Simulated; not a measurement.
# NiH2O2: which magnetic order is lowest, part 2 of 2

Aim: find out whether NiH2O2 carries moments, and which collinear order costs least.

Plane-wave spin-polarised DFT; first run at LDA with U = 7.8 eV on Ni d; each input names its own settings.

So far. Step 3 (Start 2: antiferro q=(1/2,1/2,1/2) +−): The run ends antiferromagnetic, with moments up to 1.73 μB, 0.140 meV an atom above the first run in free energy. Step 4 (Start 3: antiferro q=(1/2,1/2,0) +−): The run ends antiferromagnetic, with moments up to 1.73 μB, 0.0908 meV an atom above the first run in free energy.

### 5. Start 4: antiferro q=(0,1/2,0) +−

Level of this step: LDA with U = 7.8 eV on Ni d; plane-wave spin-polarised DFT, collinear, default PAW files, self-consistent single point.

The density is converged from the given moments; the state reached depends on that start.

The shells start from the occupation matrices of the lowest run so far, in the hope that the orders share one orbital state.

The cell is doubled to 10 atoms to hold this order.

This run holds the same structure in another cell (a 6.309 → 3.155 Å, b 5.453 → 6.309 Å, α 93.8 → 93.3°, γ 30.2 → 60.4°).

input.yaml reads:

```yaml
crystal:
  lattice:
    - [2.726516, -1.586721, 0.0]
    - [5.453032, 3.173442, 0.0]
    - [-0.305629, 0.0, 4.608637]
  atoms:
    - { symbol: Ni, position: [0.0, 0.0, 0.0], spin: 2.0 }
    - { symbol: Ni, position: [0.0, 0.5, 0.0], spin: -2.0 }
    - { symbol: H, position: [0.692452, 0.346226, 0.431985] }
    - { symbol: H, position: [0.692452, 0.846226, 0.431985] }
    - { symbol: H, position: [0.307548, 0.153774, 0.568015] }
    - { symbol: H, position: [0.307548, 0.653774, 0.568015] }
    - { symbol: O, position: [0.68067, 0.340335, 0.221188] }
    - { symbol: O, position: [0.68067, 0.840335, 0.221188] }
    - { symbol: O, position: [0.31933, 0.159665, 0.778812] }
    - { symbol: O, position: [0.31933, 0.659665, 0.778812] }
magnetization:
  spin_polarized: true
kpoints:
  mp_grid: { grid: [10, 5, 6] }
hamiltonian:
  xc: lda
  hubbard:
    occupation_matrices:
      a0_more:
        matrix:
          - [0.998, 0.0, 0.0, 0.0001, 0.0]
          - [0.0, 0.9979, 0.0, -0.0002, 0.0]
          - [0.0, 0.0, 0.9979, 0.0, 0.0001]
          - [0.0001, -0.0002, 0.0, 0.9977, 0.0]
          - [0.0, 0.0, 0.0001, 0.0, 0.9978]
      a0_less:
        matrix:
          - [0.996, -0.0034, 0.0, -0.0027, 0.0]
          - [-0.0034, 0.4563, 0.0, -0.4142, 0.0]
          - [0.0, 0.0, 0.4549, 0.0, 0.4179]
          - [-0.0027, -0.4142, 0.0, 0.68, 0.0]
          - [0.0, 0.0, 0.4179, 0.0, 0.6753]
    sites:
      - { site: 0, l: d, u_eff: 7.8, starting_ns: [{ spin: up, occupation_matrix: a0_more }, { spin: down, occupation_matrix: a0_less }] }
      - { site: 1, l: d, u_eff: 7.8, starting_ns: [{ spin: up, occupation_matrix: a0_less }, { spin: down, occupation_matrix: a0_more }] }
    projectors: ortho-atomic
scf:
  occupations: { method: fermi_dirac, width: 0.02 }
  lower_state_search: "off"
checkpoint:
  write: ground.run
  compress: false
  write_wavefunctions: false
  write_every: 100000
```

On the command line:

```
$ dft run input.yaml --threads 4 --pin off --max-ram 8192MiB --backend cpu --events-out ev --progress --plain --runs-dir out
```

Numbers of over 12 decimals in the logs are rounded to 6 here.

The program printed:

```text
[...]
Crystal: 10 atoms, lattice volume = 79.752 Å³
Basis set: ecut = 420 eV, 1555 PW (Γ)
Bands: 44, of which v1, the nominal top of the filled ones, is band 32 counted from 1 (31 counted from 0)
Symmetry: 2 space group operations
[...]
k-points: 152 of 300
[...]
Starting moments: Σ|m| = 4 μB on 2 of 10 sites
[...]
Free energy (F): -13825.229262 eV
[...]
Internal energy: -13825.229262 eV  (E = F + TS)
E sigma→0 (E₀):  -13825.229262 eV
Fermi energy:    7.192365 eV
[...]
--- Specified on-site occupations, and those of the state reported ---
  electrons in the specified blocks: 16.5036 specified, 16.5070 found
[...]
Occupation matrices written to <dir>
[key lines of the parts left out:]
SCF converged after 14 iterations
Magnetization: 0.0000 μB (32.0000 up, 32.0000 down)
```

Elapsed: 24 s, on 4 threads of Arm Neoverse V1, shared host; peak memory 1.1 GiB; 85 s of CPU time.

The run ends antiferromagnetic, with moments up to 1.73 μB, 0.127 meV an atom above the first run in free energy.

### 6. Ranking

Lowest of the starts tried; no proof of the ground state. Ranking, by row:

```
                 typed order        final state  order kept  energy over the lowest (meV an atom)  energy (meV a magnetic atom)  largest moment (μB)  net moment (μB a cell)  atoms
                     ferro +      ferromagnetic         yes                                     0                             0                1.729                       2      5
  antiferro q=(1/2,1/2,0) +-  antiferromagnetic         yes                                 0.091                         0.454                1.728                       0     10
    antiferro q=(0,1/2,0) +-  antiferromagnetic         yes                                 0.127                         0.635                1.728                       0     10
antiferro q=(1/2,1/2,1/2) +-  antiferromagnetic         yes                                  0.14                         0.699                1.728                       0     10
```

### 7. Against a Heisenberg model

Couplings from a run on the lowest state (constrained moments), the nearest shells, then any above a tenth of the largest J:

```
 pair  distance (Å)  mean J (meV)  range within the shell (meV)
Ni–Ni          3.15         0.127                             0
Ni–Ni          3.17         0.205                             0
Ni–Ni          4.62       0.00435                             0
Ni–Ni          5.44        0.0104                             0
Ni–Ni          5.45        0.0121                             0
Ni–Ni          5.49        0.0128                             0
Ni–Ni          5.60       -0.0195                             0
Ni–Ni          5.74       0.00248                             0
Ni–Ni          6.31        -0.146                             0
Ni–Ni          6.35        -0.134                             0
Ni–Ni          7.05       -0.0883                             0
Ni–Ni          7.38       -0.0611                             0
```

With E = −Σ J e·e over ordered pairs, summed pair by pair out to 11.76 Å, the orders cost (meV a magnetic atom):

```
                 typed order  self-consistent  from the couplings
                     ferro +              0.0                 0.0
  antiferro q=(1/2,1/2,0) +-              0.5                 0.5
    antiferro q=(0,1/2,0) +-              0.6                 0.7
antiferro q=(1/2,1/2,1/2) +-              0.7                 0.7
```

### 8. Results

```json
{"lowest state found": "ferromagnetic (typed ferro +)", "largest site moment in that state": "1.73 μB", "net moment a cell in that state": "2 μB", "next state": "antiferromagnetic, 0.454 meV a magnetic atom higher"}
```

In words: Of the runs that finished, the ferromagnetic state from the start «ferro +» lies lowest, with moments up to 1.73 μB, 0.45 meV a magnetic atom below the next, an antiferromagnetic state. The two lowest states lie so close that the mesh, the functional or spin–orbit coupling could swap them. The moments on Ni change by no more than 1 % between the orders, so they keep their size. A coupling run on the lowest state with moments reads a negative rotation (-1.4 meV a cell at q = (0.25, 0.25, 0.25) of its cell, a point of a coarse mesh), so another order, collinear or not, may lie lower; for orders in the ranking the self-consistent energies outweigh this reading. The couplings rank the orders as the self-consistent runs do; the largest miss is 0.0331 meV, on an order at 0.635 meV.

**Limits.** The k meshes of the cells are not all equivalent, which blurs small differences. Only 4 distinct end states were reached, which is no proof of the ground state: further patterns and wavevectors are not in the ranking. The cell is a computed entry of a database, at its computed volume; whether it is the phase that this substance takes at low temperature was not checked, so the results belong to this structure alone.

[Logs and program files are shortened in this print: banners, set-up blocks, solver, clock and traceback lines can be left out without a mark of their own.]

[Logs are printed without paths, hosts, clocks, repeated set-up lines and the standing remarks that a program may print on its own settings, such as how far it seeks lower states.]

[Hosts, paths, dates, database ids (printed as entryN), source tags and the programs' standing remarks are cut or masked in the printed files.]

[Where a cell is said to come from a database of computed structures, the database is the Materials Project.]
